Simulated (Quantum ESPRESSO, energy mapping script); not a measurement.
## CuF2 monolayer: J from the energies of magnetic orders

How strongly do the moments of CuF2 monolayer couple under PBE+U (6.9 eV), QE, GBRV? The plan is to run several orders and fit a Heisenberg model.

Method: PBE with U = 6.9 eV on Cu d, ortho-atomic projectors; plane waves, U on orthogonalised atomic orbitals unless named otherwise, collinear spin, no spin–orbit coupling, in Quantum ESPRESSO 7.5.

**1. The starting structure**

The cell holds 3 atoms: 1 Cu and 2 F. Cell: a = 3.733 Å, b = 3.733 Å, c = 15.000 Å, α = 90.0°, β = 90.0°, γ = 90.0°. It derives from CuF2. one layer cut from the bulk crystal, unrelaxed, 15 A of vacuum. Vacuum lies along c.

The cell comes from a database of computed structures, and need not be the one that the compound takes in experiment.

The U corrects the self-interaction that lets semilocal functionals spread d and f electrons too far. Its value here is typed, not computed. These runs use Quantum ESPRESSO.

**2. A first run with parallel moments**

One run in the crystal's own cell, under PBE with U = 5.1 eV on Cu d, ortho-atomic projectors, Quantum ESPRESSO with GBRV potentials, shows which elements keep a moment. Transition or f elements with 0.3 μB or more enter the spin model; moments induced on other atoms do not.

File pw.in:

```
&control
  calculation = 'scf'
  prefix = 'pw'
  outdir = './tmp/'
  pseudo_dir = './pseudo/'
  verbosity = 'low'
/
&system
  ibrav = 0
  nat = 3
  ntyp = 2
  ecutwfc = 45
  ecutrho = 360
  nbnd = 26
  occupations = 'smearing'
  smearing = 'fd'
  degauss = 0.00367493
  nspin = 2
  starting_magnetization(1) = 0.0526
/
&electrons
  conv_thr = 7.5e-09
  electron_maxstep = 120
  mixing_beta = 0.3
  mixing_mode = 'plain'
/
ATOMIC_SPECIES
  Cu 63.5460 Cu.upf
  F 18.9984 F.upf
CELL_PARAMETERS angstrom
  3.73279800 0.00000000 0.00000000
  0.00000000 3.73279800 0.00000000
  0.00000000 0.00000000 15.00000000
ATOMIC_POSITIONS crystal
  Cu 0.00000000 0.00000000 0.50000000
  F 0.50000000 0.00000000 0.50000000
  F 0.00000000 0.50000000 0.50000000
K_POINTS automatic
  7 7 1 0 0 0
HUBBARD {ortho-atomic}
U Cu-3d 5.1
```

Started as:

```bash
> OMP_NUM_THREADS=1 mpirun -n 4 pw.x -nk 4 -in pw.in > pw.out
```

The program printed:

```text
Program PWSCF v.7.5 starts
[...]
unit-cell volume          =    1410.4472 (a.u.)^3
     number of atoms/cell      =            3
[...]
number of electrons       =        33.00
     number of Kohn-Sham states=           26
     kinetic-energy cutoff     =      45.0000  Ry
     charge density cutoff     =     360.0000  Ry
     scf convergence threshold =      7.5E-09
[...]
Exchange-correlation=  SLA  PW   PBX  PBC
[...]
Hubbard projectors: ortho-atomic
     Hubbard parameters of DFT+U (Dudarev formulation) in eV:
[...]
atomic species   magnetization
[...]
16 Sym. Ops., with inversion, found
[...]
number of k points=    10  Fermi-Dirac smearing, width (Ry)=  0.0037
[...]
Number of occupied Hubbard levels =    8.0000
     Atomic wfc used for Hubbard projectors are orthogonalized
[...]
iteration #  1     ecut=    45.00 Ry     beta= 0.30
[...]
Number of occupied Hubbard levels =    8.9483
[...]
total energy              =    -500.83127996 Ry
     estimated scf accuracy    <       0.41631163 Ry
     total magnetization       =     0.86 Bohr mag/cell
     absolute magnetization    =     0.98 Bohr mag/cell
     iteration #  2     ecut=    45.00 Ry     beta= 0.30
[...]
total energy              =    -500.93163341 Ry
     estimated scf accuracy    <       0.03644960 Ry
     total magnetization       =     0.94 Bohr mag/cell
     absolute magnetization    =     0.98 Bohr mag/cell
     iteration #  3     ecut=    45.00 Ry     beta= 0.30
[...]
total energy              =    -500.93583714 Ry
     estimated scf accuracy    <       0.01967159 Ry
     total magnetization       =     0.99 Bohr mag/cell
     absolute magnetization    =     1.02 Bohr mag/cell
[...]
total energy              =    -500.93802854 Ry
[...]
iteration # 10     ecut=    45.00 Ry     beta= 0.30
[...]
total energy              =    -500.93802893 Ry
     estimated scf accuracy    <       0.00000002 Ry
     total magnetization       =     1.00 Bohr mag/cell
     absolute magnetization    =     1.05 Bohr mag/cell
     iteration # 11     ecut=    45.00 Ry     beta= 0.30
[...]
Magnetic moment per site  (integrated on atomic sphere of radius R)
     atom   1 (R=0.206)  charge= 16.1482  magn=  0.8159
     atom   2 (R=0.206)  charge=  6.2582  magn=  0.0809
     atom   3 (R=0.206)  charge=  6.2582  magn=  0.0809
     End of self-consistent calculation
     =================== HUBBARD OCCUPATIONS ===================
     ------------------------ ATOM    1 ------------------------
     Tr[ns(  1)] (up, down, total) =   4.95797  4.14612  9.10409
     Atomic magnetic moment for atom   1 =   0.81185
     SPIN  1
     eigenvalues:
       0.977  0.995  0.995  0.996  0.996
     eigenvectors (columns):
      -1.000  0.000  0.000  0.000  0.000
      -0.000 -0.244 -0.970  0.000  0.000
[...]
occupation matrix ns (before diag.):
[...]
SPIN  2
     eigenvalues:
[...]
eigenvectors (columns):
[...]
occupation matrix ns (before diag.):
[...]
0.000  0.000  0.000  0.195 -0.000
       0.000  0.000  0.000 -0.000  0.994
     Number of occupied Hubbard levels =    9.1041
 ------ SPIN UP ------------
          k = 0.0000 0.0000 0.0000 (  7213 PWs)   bands (ev):
  -117.0987 -74.9139 -74.9139 -73.5531 -26.6747 -26.0373  -9.5989  -9.4753
    -9.2260  -9.2260  -9.0548  -9.0548  -8.6329  -7.8287  -6.6979  -6.4610
    -6.4610  -0.4511   1.2895   1.6467   3.2175   3.3730   6.2062   6.3269
     8.2396   9.9119
          k = 0.0000 0.1429 0.0000 (  7223 PWs)   bands (ev):
[...]
7.8906   8.5492
          k = 0.0000 0.2857 0.0000 (  7211 PWs)   bands (ev):
[...]
7.1211   7.3401
[...]
------ SPIN DOWN ----------
[...]
k = 0.2857 0.4286 0.0000 (  7173 PWs)   bands (ev):
[...]
6.5521   7.0079
          k = 0.4286 0.4286 0.0000 (  7154 PWs)   bands (ev):
[...]
-9.3021  -9.1251  -9.1121  -7.2915  -6.2967  -5.9935  -5.9439  -5.6867
    -0.9476   3.1818   3.9175   5.3976   5.6452   5.8517   5.9186   6.8739
     6.9320   7.0064
     the Fermi energy is    -3.8924 ev
!    total energy              =    -500.93802910 Ry
     estimated scf accuracy    <          6.0E-09 Ry
     smearing contrib. (-TS)   =      -0.00000014 Ry
     internal energy E=F+TS    =    -500.93802896 Ry
     The total energy is F=E-TS. E is the sum of the following terms:
     one-electron contribution =   -1467.75461985 Ry
     hartree contribution      =     736.98206244 Ry
     xc contribution           =     -57.47314505 Ry
     ewald contribution        =     287.26152394 Ry
     Hubbard energy            =       0.04614956 Ry
     total magnetization       =     1.00 Bohr mag/cell
     absolute magnetization    =     1.05 Bohr mag/cell
     convergence has been achieved in  11 iterations
=------------------------------------------------------------------------------=
   JOB DONE.
=------------------------------------------------------------------------------=
```

Elapsed: 18 s, on 4 MPI ranks of Arm Neoverse V2, shared host; peak memory 1.1 GiB.

Spin moment in the sphere by atom:

```tsv
atom	spin moment in the sphere (μB)
Cu1	0.816
F2	0.081
F3	0.081
```

The run ends ferromagnetic; Cu carries the moments.

**3. Parallel start in cell A (6 atoms)**

The parallel order is the zero of energy for this cell and mesh.

The potential files are GBRV's for PBE; pw.x takes the functional from them.

File pw.in:

```
&control
  calculation = 'scf'
  prefix = 'pw'
  outdir = './tmp/'
  pseudo_dir = './pseudo/'
  verbosity = 'low'
/
&system
  ibrav = 0
  nat = 6
  ntyp = 2
  ecutwfc = 45
  ecutrho = 360
  nbnd = 47
  occupations = 'smearing'
  smearing = 'fd'
  degauss = 0.00367493
  nspin = 2
  starting_magnetization(1) = 0.0526
/
&electrons
  conv_thr = 1.5e-08
  electron_maxstep = 120
  mixing_beta = 0.3
  mixing_mode = 'plain'
/
ATOMIC_SPECIES
  Cu 63.5460 Cu.upf
  F 18.9984 F.upf
CELL_PARAMETERS angstrom
  3.73279800 0.00000000 0.00000000
  0.00000000 7.46559600 0.00000000
  0.00000000 0.00000000 15.00000000
ATOMIC_POSITIONS crystal
  Cu 0.00000000 0.00000000 0.50000000
  Cu 0.00000000 0.50000000 0.50000000
  F 0.50000000 0.00000000 0.50000000
  F 0.50000000 0.50000000 0.50000000
  F 0.00000000 0.25000000 0.50000000
  F 0.00000000 0.75000000 0.50000000
K_POINTS automatic
  7 4 1 0 0 0
HUBBARD {ortho-atomic}
U Cu-3d 6.9
```

The program printed:

```text
[banner, memory and clock lines left out]
Program PWSCF v.7.5 starts
[...]
unit-cell volume          =    2820.8944 (a.u.)^3
     number of atoms/cell      =            6
[...]
number of electrons       =        66.00
     number of Kohn-Sham states=           47
     kinetic-energy cutoff     =      45.0000  Ry
     charge density cutoff     =     360.0000  Ry
     scf convergence threshold =      1.5E-08
[...]
Exchange-correlation=  SLA  PW   PBX  PBC
[...]
Hubbard projectors: ortho-atomic
     Hubbard parameters of DFT+U (Dudarev formulation) in eV:
[...]
atomic species   magnetization
[...]
8 Sym. Ops., with inversion, found
[...]
number of k points=    12  Fermi-Dirac smearing, width (Ry)=  0.0037
[...]
Number of occupied Hubbard levels =   16.0000
     Atomic wfc used for Hubbard projectors are orthogonalized
[...]
iteration #  1     ecut=    45.00 Ry     beta= 0.30
[...]
Number of occupied Hubbard levels =   17.9096
[...]
total energy              =   -1001.62448316 Ry
     estimated scf accuracy    <       0.77937829 Ry
     total magnetization       =     1.97 Bohr mag/cell
     absolute magnetization    =     2.25 Bohr mag/cell
     iteration #  2     ecut=    45.00 Ry     beta= 0.30
[...]
total energy              =   -1001.83282587 Ry
     estimated scf accuracy    <       0.07751932 Ry
     total magnetization       =     2.00 Bohr mag/cell
     absolute magnetization    =     2.08 Bohr mag/cell
     iteration #  3     ecut=    45.00 Ry     beta= 0.30
[...]
total energy              =   -1001.84153769 Ry
     estimated scf accuracy    <       0.03998745 Ry
     total magnetization       =     2.00 Bohr mag/cell
     absolute magnetization    =     2.08 Bohr mag/cell
     iteration #  4     ecut=    45.00 Ry     beta= 0.30
[...]
total energy              =   -1001.84332822 Ry
     estimated scf accuracy    <       0.00964366 Ry
     total magnetization       =     2.00 Bohr mag/cell
     absolute magnetization    =     2.10 Bohr mag/cell
     iteration #  5     ecut=    45.00 Ry     beta= 0.30
[...]
total energy              =   -1001.84506182 Ry
     estimated scf accuracy    <       0.00022100 Ry
     total magnetization       =     2.00 Bohr mag/cell
     absolute magnetization    =     2.10 Bohr mag/cell
     iteration #  6     ecut=    45.00 Ry     beta= 0.30
[...]
total energy              =   -1001.84518609 Ry
     estimated scf accuracy    <       0.00012649 Ry
     total magnetization       =     2.00 Bohr mag/cell
     absolute magnetization    =     2.10 Bohr mag/cell
     iteration #  7     ecut=    45.00 Ry     beta= 0.30
[...]
total energy              =   -1001.84521146 Ry
     estimated scf accuracy    <       0.00001260 Ry
     total magnetization       =     2.00 Bohr mag/cell
     absolute magnetization    =     2.10 Bohr mag/cell
     iteration #  8     ecut=    45.00 Ry     beta= 0.30
[...]
total energy              =   -1001.84521071 Ry
     estimated scf accuracy    <       0.00000647 Ry
     total magnetization       =     2.00 Bohr mag/cell
     absolute magnetization    =     2.10 Bohr mag/cell
     iteration #  9     ecut=    45.00 Ry     beta= 0.30
[...]
total energy              =   -1001.84520967 Ry
     estimated scf accuracy    <       0.00003548 Ry
     total magnetization       =     2.00 Bohr mag/cell
     absolute magnetization    =     2.11 Bohr mag/cell
     iteration # 10     ecut=    45.00 Ry     beta= 0.30
[...]
total energy              =   -1001.84521681 Ry
     estimated scf accuracy    <       0.00000003 Ry
     total magnetization       =     2.00 Bohr mag/cell
     absolute magnetization    =     2.10 Bohr mag/cell
     iteration # 11     ecut=    45.00 Ry     beta= 0.30
[...]
total energy              =   -1001.84521700 Ry
     estimated scf accuracy    <       0.00000012 Ry
     total magnetization       =     2.00 Bohr mag/cell
     absolute magnetization    =     2.10 Bohr mag/cell
     iteration # 12     ecut=    45.00 Ry     beta= 0.30
[...]
Magnetic moment per site  (integrated on atomic sphere of radius R)
     atom   1 (R=0.206)  charge= 16.1444  magn=  0.8378
     atom   2 (R=0.206)  charge= 16.1444  magn=  0.8378
     atom   3 (R=0.206)  charge=  6.2625  magn=  0.0690
     atom   4 (R=0.206)  charge=  6.2625  magn=  0.0690
     atom   5 (R=0.206)  charge=  6.2625  magn=  0.0690
     atom   6 (R=0.206)  charge=  6.2625  magn=  0.0690
     End of self-consistent calculation
     =================== HUBBARD OCCUPATIONS ===================
     ------------------------ ATOM    1 ------------------------
     Tr[ns(  1)] (up, down, total) =   4.96222  4.12408  9.08630
     Atomic magnetic moment for atom   1 =   0.83814
[...]
-0.000  0.993 -0.000  0.000  0.000
      -0.000 -0.000  0.993  0.000  0.000
       0.000  0.000  0.000  0.168 -0.000
       0.000  0.000  0.000 -0.000  0.995
     Number of occupied Hubbard levels =   18.1726
 ------ SPIN UP ------------
          k = 0.0000 0.0000 0.0000 ( 14385 PWs)   bands (ev):
  -117.1258-117.1257 -74.9615 -74.9609 -74.9608 -74.9608 -73.5405 -73.5404
   -26.6121 -26.3027 -26.0584 -26.0027 -12.7463 -10.8833 -10.5252 -10.4452
   -10.3835  -9.9553  -9.9553  -9.9491  -9.6185  -9.4914  -9.1526  -9.1526
    -8.8403  -7.7737  -7.1936  -7.0447  -6.9826  -6.6340  -6.3878  -6.3878
    -6.3591  -6.2041  -0.4517   1.2958   1.6416   2.2924   2.8468   3.2182
     3.3713   3.6244   4.1823   4.3450   4.6104   5.3692   6.0938
          k = 0.0000 0.1250 0.0000 ( 14414 PWs)   bands (ev):
  -117.1258-117.1257 -74.9614 -74.9609 -74.9609 -74.9609 -73.5405 -73.5405
   -26.5726 -26.3584 -26.0407 -26.0056 -12.5128 -10.9787 -10.8391 -10.5887
   -10.3860 -10.0440  -9.9544  -9.9501  -9.6190  -9.5991  -9.0952  -8.8771
    -8.5300  -7.6616  -7.3165  -7.2541  -6.8045  -6.6063  -6.4543  -6.4139
    -6.3618  -6.2318  -0.1764   1.4303   1.5594   1.8172   2.4109   3.1815
     3.3511   3.5564   4.2453   4.4376   5.3639   5.3790   6.0376
          k = 0.0000-0.2500 0.0000 ( 14430 PWs)   bands (ev):
  -117.1258-117.1258 -74.9612 -74.9612 -74.9609 -74.9608 -73.5405 -73.5405
   -26.4721 -26.4721 -26.0172 -26.0172 -11.8664 -11.8664 -10.7231 -10.7231
   -10.2289 -10.2289  -9.9522  -9.9522  -9.6177  -9.6177  -8.9764  -8.9763
[...]
3.7371   3.7371   4.0792   4.0792   6.1522   6.1524   6.2477
          k = 0.1429 0.0000 0.0000 ( 14379 PWs)   bands (ev):
  -117.1258-117.1257 -74.9615 -74.9610 -74.9610 -74.9608 -73.5405 -73.5404
[...]
3.6123   3.8295   4.3856   4.5652   4.8229   5.5317   6.3090
          k = 0.1429 0.1250 0.0000 ( 14403 PWs)   bands (ev):
  -117.1258-117.1257 -74.9614 -74.9610 -74.9610 -74.9609 -73.5405 -73.5404
[...]
3.5214   3.7940   4.3856   4.6516   5.5526   5.5892   6.2516
          k = 0.1429-0.2500 0.0000 ( 14408 PWs)   bands (ev):
  -117.1257-117.1257 -74.9612 -74.9612 -74.9610 -74.9610 -73.5405 -73.5405
[...]
3.8970   3.8970   4.3086   4.3086   6.2947   6.3477   6.3481
          k = 0.2857 0.0000 0.0000 ( 14387 PWs)   bands (ev):
  -117.1258-117.1257 -74.9615 -74.9613 -74.9613 -74.9608 -73.5405 -73.5404
[...]
4.2644   4.4365   4.9943   5.2229   5.4568   5.8769   6.0052
          k = 0.2857 0.1250 0.0000 ( 14389 PWs)   bands (ev):
  -117.1257-117.1257 -74.9614 -74.9613 -74.9613 -74.9609 -73.5405 -73.5404
[...]
4.0647   4.4384   4.7924   5.2742   6.0342   6.0922   6.1052
          k = 0.2857-0.2500 0.0000 ( 14406 PWs)   bands (ev):
  -117.1257-117.1257 -74.9613 -74.9613 -74.9612 -74.9611 -73.5404 -73.5404
[...]
4.3419   4.3420   4.9359   4.9359   6.2164   6.2164   6.4800
          k = 0.4286 0.0000 0.0000 ( 14343 PWs)   bands (ev):
  -117.1257-117.1257 -74.9615 -74.9615 -74.9615 -74.9608 -73.5405 -73.5404
[...]
4.2870   5.2057   5.2373   5.3798   5.8106   5.9979   6.0027
          k = 0.4286 0.1250 0.0000 ( 14347 PWs)   bands (ev):
[...]
k = 0.4286-0.2500 0.0000 ( 14326 PWs)   bands (ev):
[...]
------ SPIN DOWN ----------
          k = 0.0000 0.0000 0.0000 ( 14385 PWs)   bands (ev):
[...]
k = 0.0000 0.1250 0.0000 ( 14414 PWs)   bands (ev):
[...]
k = 0.0000-0.2500 0.0000 ( 14430 PWs)   bands (ev):
[...]
k = 0.1429 0.0000 0.0000 ( 14379 PWs)   bands (ev):
[...]
k = 0.1429 0.1250 0.0000 ( 14403 PWs)   bands (ev):
[...]
k = 0.1429-0.2500 0.0000 ( 14408 PWs)   bands (ev):
[...]
k = 0.2857 0.0000 0.0000 ( 14387 PWs)   bands (ev):
[...]
k = 0.2857 0.1250 0.0000 ( 14389 PWs)   bands (ev):
  -115.8327-115.8327 -73.3813 -73.3812 -73.3811 -73.3808 -72.9846 -72.9846
[...]
3.9838   4.4301   4.7210   5.2811   6.0207   6.0419   6.0480
          k = 0.2857-0.2500 0.0000 ( 14406 PWs)   bands (ev):
  -115.8327-115.8327 -73.3812 -73.3812 -73.3811 -73.3811 -72.9846 -72.9846
[...]
4.2664   4.2664   4.9269   4.9269   6.1695   6.1695   6.4656
          k = 0.4286 0.0000 0.0000 ( 14343 PWs)   bands (ev):
  -115.8327-115.8327 -73.3814 -73.3814 -73.3814 -73.3807 -72.9846 -72.9846
[...]
4.2348   5.1333   5.1601   5.3555   5.7680   5.9344   5.9983
          k = 0.4286 0.1250 0.0000 ( 14347 PWs)   bands (ev):
  -115.8327-115.8327 -73.3814 -73.3814 -73.3813 -73.3808 -72.9846 -72.9846
[...]
-1.7498  -0.5490   2.3074   2.7236   3.1304   3.5271   3.6838   4.2852
     4.3455   4.9991   5.2997   5.3107   5.3268   5.5111   5.9271
          k = 0.4286-0.2500 0.0000 ( 14326 PWs)   bands (ev):
  -115.8327-115.8327 -73.3814 -73.3814 -73.3810 -73.3810 -72.9846 -72.9846
   -26.0258 -26.0258 -25.8765 -25.8765 -10.9782 -10.9782 -10.4801 -10.4801
    -9.7827  -9.7826  -9.5328  -9.5328  -8.9325  -8.9325  -7.9695  -7.9695
    -6.6727  -6.6727  -6.5880  -6.5880  -6.1389  -6.1389  -5.8723  -5.8723
    -1.1018  -1.1018   2.7548   2.7548   2.9230   2.9230   4.1809   4.1809
     4.7144   4.7144   4.7530   4.7530   5.7631   5.7631   5.7965
     the Fermi energy is    -3.6218 ev
!    total energy              =   -1001.84521709 Ry
     estimated scf accuracy    <       0.00000001 Ry
     smearing contrib. (-TS)   =      -0.00000000 Ry
     internal energy E=F+TS    =   -1001.84521709 Ry
     The total energy is F=E-TS. E is the sum of the following terms:
     one-electron contribution =   -2935.58935560 Ry
     hartree contribution      =    1474.08141305 Ry
     xc contribution           =    -114.97199828 Ry
     ewald contribution        =     574.52304787 Ry
     Hubbard energy            =       0.11167587 Ry
     total magnetization       =     2.00 Bohr mag/cell
     absolute magnetization    =     2.10 Bohr mag/cell
     convergence has been achieved in  12 iterations
```

Wall time 85 s (4 MPI ranks); peak memory 2.2 GiB; 5.7 min of CPU time.

Spin moment in the sphere by atom:

```tsv
atom	spin moment in the sphere (μB)
Cu1	0.838
Cu2	0.838
F3	0.069
F4	0.069
F5	0.069
F6	0.069
```

The run ends ferromagnetic.

(Continued in part 2 of 2.)

[Logs and program files are shortened in this print: banners, set-up blocks, solver, clock and traceback lines can be left out without a mark of their own.]

[Logs are printed without paths, hosts, clocks, repeated set-up lines and the standing remarks that a program may print on its own settings, such as how far it seeks lower states.]

[Hosts, paths, dates, database ids (printed as entryN), source tags and the programs' standing remarks are cut or masked in the printed files.]

[Where a cell is said to come from a database of computed structures, the database is the Materials Project.]
